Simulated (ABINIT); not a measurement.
# AlAs (F-43m): G0W0 with ABINIT, start to end

Wanted: ground state, empty states, screening and self-energy for AlAs (F-43m).

Calculated with ABINIT 10.8.3; LDA and many-body steps on it, plane waves.

**What was measured.**

- Gap 3.018 eV: lowest direct gap at Gamma; earlier measurement quoted from literature, technique not stated; 300 K; bulk crystal (pure AlAs, literature value used as model input) (quoted in “Simultaneous Measurement of Mid-Infrared Refractive Indices in Thin-Film Heterostructures: Methodology and Results for GaAs/AlGaAs”, 2023, arxiv:2301.08293).

### 1. The structure

The structure is cubic, space group F-43m (No. 216). Conventional cell: a = 5.661 Å, b = 5.661 Å, c = 5.661 Å, α = 90.00°, β = 90.00°, γ = 90.00°. Al has 4 As at 2.45 Å nearest. As has 4 Al at 2.45 Å nearest. Farther neighbours are not listed.

The cell and positions come from the Crystallography Open Database and are kept as given unless a step says otherwise.

### 2. Ground state

This step: ABINIT 10.8.3; DFT, LDA, plane waves, norm-conserving pseudopotentials.

The ground-state density comes first.

run.abi

```
acell 3*1.0 Angstrom
rprim 
  0.000000000000 2.830400000000 2.830400000000
  2.830400000000 0.000000000000 2.830400000000
  2.830400000000 2.830400000000 -0.000000000000
ntypat 2
znucl 13 33
natom 2
typat 1 2
xred 
  0.000000000000 0.000000000000 0.000000000000
  0.250000000000 0.250000000000 0.250000000000
pp_dirpath "pseudos"
pseudos "Al.upf, As.upf"
ecut 44
ngkpt 6 6 6
nshiftk 1
shiftk 0 0 0
kptopt 1
chksymbreak 0
nband 18
occopt 1
tolvrs 1e-10
nstep 60
prtwf 0
indata_prefix "in"
outdata_prefix "out"
tmpdata_prefix "tmp"
```

Run with:

```bash
OMP_NUM_THREADS=1 mpirun -n 4 abinit run.abi > log
```

Numbers of over 12 decimals in the logs are rounded to 6 here.

The log of the run:

```text
.Version 10.8.3 of ABINIT. v10.8.2 released Aug 2026.

 Symmetries : space group F-4 3 m (#216); Bravais cF (face-center cubic)
================================================================================
 Values of the parameters that define the memory need of the present run
     intxc =       0    ionmov =       0      iscf =       7    lmnmax =       6
     lnmax =       6     mgfft =      48  mpssoang =       3    mqgrid =    3001
     natom =       2  nloc_mem =       1    nspden =       1   nspinor =       1
    nsppol =       1      nsym =      24    n1xccc =    2501    ntypat =       2
    occopt =       1   xclevel =       1
-    mband =          18        mffmem =           1         mkmem =           4
       mpw =        4285          nfft =      110592          nkpt =          16
================================================================================
  Rough estimation (10% accuracy) of disk space for files :
================================================================================

--------------------------------------------------------------------------------
------------- Echo of variables that govern the present computation ------------
--------------------------------------------------------------------------------
 -outvars: echo values of preprocessed input variables --------
            acell      1.8897261259E+00  1.8897261259E+00  1.8897261259E+00 Bohr

      chksymbreak           0
             ecut      4.40000000E+01 Hartree
-          fftalg         312

              ixc       -1012
              kpt      0.00000000E+00  0.00000000E+00  0.00000000E+00
                       1.66666667E-01  0.00000000E+00  0.00000000E+00
                       3.33333333E-01  0.00000000E+00  0.00000000E+00
                       5.00000000E-01  0.00000000E+00  0.00000000E+00
                       1.66666667E-01  1.66666667E-01  0.00000000E+00
                       3.33333333E-01  1.66666667E-01  0.00000000E+00
                       5.00000000E-01  1.66666667E-01  0.00000000E+00
                      -3.33333333E-01  1.66666667E-01  0.00000000E+00
                      -1.66666667E-01  1.66666667E-01  0.00000000E+00
   [... 5 further rows ...]
                      -3.33333333E-01  3.33333333E-01  1.66666667E-01
                      -3.33333333E-01  5.00000000E-01  1.66666667E-01
         kptrlatt        6    0    0      0    6    0      0    0    6
          kptrlen      4.53850618E+01
P           mkmem           4
            natom           2
            nband          18
            ngfft          48      48      48
             nkpt          16
            nstep          60
             nsym          24
           ntypat           2
              occ      2.000000  2.000000  2.000000  2.000000  2.000000  2.000000
                       2.000000  2.000000  2.000000  2.000000  2.000000  2.000000
                       2.000000  0.000000  0.000000  0.000000  0.000000  0.000000
            prtwf           0
            rprim      0.0000000000E+00  2.8304000000E+00  2.8304000000E+00
[...]
spgroup         216

           tolvrs      1.00000000E-10

             xred      0.0000000000E+00  0.0000000000E+00  0.0000000000E+00
[...]
znucl       13.00000   33.00000

================================================================================

 chkinp: Checking input parameters for consistency.

================================================================================
== DATASET  1 ==================================================================
-   mpi_nproc: 4, omp_nthreads: 1 (-1 if OMP is not activated)

--- !DatasetInfo
iteration_state: {dtset: 1, }
dimensions: {natom: 2, nkpt: 16, mband: 18, nsppol: 1, nspinor: 1, nspden: 1, mpw: 4285, }
cutoff_energies: {ecut:  44.0, pawecutdg:  -1.0, }
electrons: {nelect:   2.60000000E+01, charge:   0.00000000E+00, occopt:   1.00000000E+00, tsmear:   1.00000000E-02, }

 Real(R)+Recip(G) space primitive vectors, cartesian coordinates (Bohr,Bohr^-1):
 R(1)=  0.0000000  5.3486808  5.3486808  G(1)= -0.0934810  0.0934810  0.0934810
 R(2)=  5.3486808  0.0000000  5.3486808  G(2)=  0.0934810 -0.0934810  0.0934810
 R(3)=  5.3486808  5.3486808  0.0000000  G(3)=  0.0934810  0.0934810 -0.0934810
 Unit cell volume ucvol=  3.0603426E+02 bohr^3
 Angles (23,13,12)=  6.00000000E+01  6.00000000E+01  6.00000000E+01 degrees

 getcut: wavevector=  0.0000  0.0000  0.0000  ngfft=  48  48  48
         ecut(hartree)=     44.000   => boxcut(ratio)=   2.12514

--- Pseudopotential description ------------------------------------------------
- Al Generated using ONCVPSP code by D. R. Hamann
- 13.00000   3.00000  180309                  znucl, zion, pspdat
12 -1012 2 -1 1854                            pspcod,pspxc,lmax,lloc,mmax
     nproj     2     2     2
  pspatm : epsatm=    0.57439143
         --- l  ekb(1:nproj) -->
[...]
pspatm: atomic psp has been read  and splines computed

- As Generated using ONCVPSP code by D. R. Hamann
- 33.00000  23.00000  180309                  znucl, zion, pspdat
12 -1012 2 -1 1326                            pspcod,pspxc,lmax,lloc,mmax
     nproj     2     2     2
  pspatm : epsatm=   24.70505022
         --- l  ekb(1:nproj) -->
[...]
2  -10.058836   -4.332574
 pspatm: atomic psp has been read  and splines computed

   6.57265483E+02                                ecore*ucvol(ha*bohr**3)
--------------------------------------------------------------------------------

_setup2: Arith. and geom. avg. npw (full set) are    4268.069    4268.053

================================================================================

--- !BeginCycle
iteration_state: {dtset: 1, }
solver: {iscf: 7, nstep: 60, nline: 4, wfoptalg: 0, }
tolerances: {tolvrs: 1.00E-10, }

     iter   Etot(hartree)      deltaE(h)  residm     vres2
 ETOT  1  -308.97401922253    -3.090E+02 1.379E+00 9.302E+01
 ETOT  2  -310.65587718168    -1.682E+00 1.557E-01 4.638E+02
 ETOT  3  -310.70005741235    -4.418E-02 1.391E-02 1.215E+02
 ETOT  4  -310.71410550740    -1.405E-02 2.897E-03 1.654E+00
 ETOT  5  -310.71425700097    -1.515E-04 7.165E-04 1.626E-02
 ETOT  6  -310.71425895939    -1.958E-06 5.685E-04 1.102E-03
 ETOT  7  -310.71425906983    -1.104E-07 8.510E-04 1.619E-05
 ETOT  8  -310.71425907036    -5.335E-10 3.933E-05 6.044E-06
 ETOT  9  -310.71425907089    -5.319E-10 2.504E-05 8.639E-07
 ETOT 10  -310.71425907105    -1.569E-10 2.385E-05 3.343E-10
 ETOT 11  -310.71425907101     3.729E-11 1.483E-05 2.583E-12

 At SCF step   11       vres2   =  2.58E-12 < tolvrs=  1.00E-10 =>converged.

 Cartesian components of stress tensor (hartree/bohr^3)
  sigma(1 1)=  3.03466761E-04  sigma(3 2)=  0.00000000E+00
  sigma(2 2)=  3.03466761E-04  sigma(3 1)=  0.00000000E+00
  sigma(3 3)=  3.03466761E-04  sigma(2 1)=  0.00000000E+00

--- !ResultsGS
iteration_state: {dtset: 1, }
comment   : Summary of ground state results
lattice_vectors:
- [  0.0000000,   5.3486808,   5.3486808, ]
- [  5.3486808,   0.0000000,   5.3486808, ]
- [  5.3486808,   5.3486808,  -0.0000000, ]
lattice_lengths: [   7.56418,    7.56418,    7.56418, ]
lattice_angles: [ 60.000,  60.000,  60.000, ] # degrees, (23, 13, 12)
lattice_volume:   3.0603426E+02
convergence: {deltae:  3.729E-11, res2:  2.583E-12, residm:  1.483E-05, diffor: null, }
etotal    :  -3.10714259E+02
entropy   :   0.00000000E+00
fermie    :   1.65555703E-01
cartesian_stress_tensor: # hartree/bohr^3
- [  3.03466761E-04,   0.00000000E+00,   0.00000000E+00, ]
- [  0.00000000E+00,   3.03466761E-04,   0.00000000E+00, ]
- [  0.00000000E+00,   0.00000000E+00,   3.03466761E-04, ]
pressure_GPa:  -8.9283E+00
xred      :
- [  0.0000E+00,   0.0000E+00,   0.0000E+00, Al]
- [  2.5000E-01,   2.5000E-01,   2.5000E-01, As]
cartesian_forces: # hartree/bohr
- [ -2.35979205E-30,   3.93298675E-30,   7.86597349E-31, ]
- [  2.35979205E-30,  -3.93298675E-30,  -7.86597349E-31, ]
force_length_stats: {min:   4.65357268E-30, max:   4.65357268E-30, mean:   4.65357268E-30, }

 Integrated electronic density in atomic spheres:
 ------------------------------------------------
 Atom  Sphere_radius  Integrated_density
    1        2.00000          0.90663677
    2        2.00000         20.44856946
================================================================================

 ----iterations are completed or convergence reached----

 Mean square residual over all n,k,spin=   60.896E-09; max=  14.833E-06
 reduced coordinates (array xred) for    2 atoms
       0.000000000000      0.000000000000      0.000000000000
       0.250000000000      0.250000000000      0.250000000000
 rms dE/dt=  2.2787E-29; max dE/dt=  5.0487E-29; dE/dt below (all hartree)
    1       0.000000000000      0.000000000000      0.000000000000
    2       0.000000000000     -0.000000000000      0.000000000000

 cartesian coordinates (angstrom) at end:
    1      0.000000     0.000000     0.000000
    2      1.415200     1.415200     1.415200

 cartesian forces (hartree/bohr) at end:
    1     -0.000000     0.000000     0.000000
    2      0.000000    -0.000000    -0.000000
 frms,max,avg= 2.6867414E-30 3.9329867E-30   0.000E+00  0.000E+00  0.000E+00 h/b

 cartesian forces (eV/Angstrom) at end:
    1     -0.000000     0.000000     0.000000
    2      0.000000    -0.000000    -0.000000
 frms,max,avg= 1.3815780E-28 2.0224231E-28   0.000E+00  0.000E+00  0.000E+00 e/A
 length scales=  1.889726125908  1.889726125908  1.889726125908 bohr
              =  1.000000000000  1.000000000000  1.000000000000 angstroms
 prteigrs : about to open file out_EIG
 Fermi (or HOMO) energy (hartree) =   0.16556   Average Vxc (hartree)=  -0.35174
 Eigenvalues (hartree) for nkpt=  16  k points:
 kpt#   1, nband= 18, wtk=  0.00463, kpt=  0.0000  0.0000  0.0000 (reduced coord)
  -6.56497   -4.50276   -4.50276   -4.50276   -1.10324   -1.10324   -1.10324   -1.10277
  -1.10277   -0.27255    0.16556    0.16556    0.16556    0.23293    0.32201    0.32201
   0.32201    0.48256
 prteigrs : prtvol=0 or 1, do not print more k-points.

--- !EnergyTerms
iteration_state     : {dtset: 1, }
comment             : Components of total free energy in Hartree
kinetic             :  1.36843639517968E+02
hartree             :  1.42441538599843E+02
xc                  : -3.20908748930838E+01
Ewald energy        : -1.20465356001332E+02
psp_core            :  2.14768597445819E+00
local_psp           : -3.63838888568851E+02
non_local_psp       : -7.57520037000167E+01
total_energy        : -3.10714259071014E+02
total_energy_eV     : -8.45496571571518E+03
band_energy         : -5.12319864911792E+01

 Cartesian components of stress tensor (hartree/bohr^3)
  sigma(1 1)=  3.03466761E-04  sigma(3 2)=  0.00000000E+00
  sigma(2 2)=  3.03466761E-04  sigma(3 1)=  0.00000000E+00
  sigma(3 3)=  3.03466761E-04  sigma(2 1)=  0.00000000E+00

-Cartesian components of stress tensor (GPa)         [Pressure= -8.9283E+00 GPa]
- sigma(1 1)=  8.92830037E+00  sigma(3 2)=  0.00000000E+00
- sigma(2 2)=  8.92830037E+00  sigma(3 1)=  0.00000000E+00
- sigma(3 3)=  8.92830037E+00  sigma(2 1)=  0.00000000E+00

== END DATASET(S) ==============================================================
================================================================================

 -outvars: echo values of variables after computation  --------
           etotal     -3.1071425907E+02
            nband          18
             nkpt          16
          spgroup         216
 [... the other variables as echoed above ...]

 Calculation completed.
```

Wall time 14 s (4 MPI ranks of Arm Neoverse V1, shared host); peak memory 0.34 GiB.

Numbers from this step:

| Property | Result |
| --- | --- |
| total energy | -8454.9657 eV |
| gap | 1.346 eV |
| k of the valence top | 0, 0, 0 |
| k of the conduction bottom | 0.5, 0.5, 0 |
| least direct gap | 1.833 eV |
| pressure | -8.928 GPa |

The gap is indirect, with the least direct gap 0.49 eV higher.

The cutoff was set for levels, not for stress, so the pressure can be off by some GPa.

(Part 1 of 3 ends here.)

[Paths, hosts, dates, memory and timing lines, banners, echoed tables and standing remarks are left out of the program output.]

[Logs are printed without paths, hosts, clocks, repeated set-up lines and the standing remarks that a program may print on its own settings, such as how far it seeks lower states.]

[Runs of the session that timed out or met a known fault of the program may be left out.]

[Hosts, paths, dates, database ids (printed as entryN), source tags and the programs' standing remarks are cut or masked in the printed files.]

[G0W0 gaps are taken among the corrected bands and points alone; a level outside them can change the order at an edge.]

[Where the unnamed code stands beside ABINIT at settings called matched, ABINIT's density can come from a denser mesh and the files from another edition; pairs whose starting gaps differed by over 0.03 eV were left out, so agreement reads better than it is.]
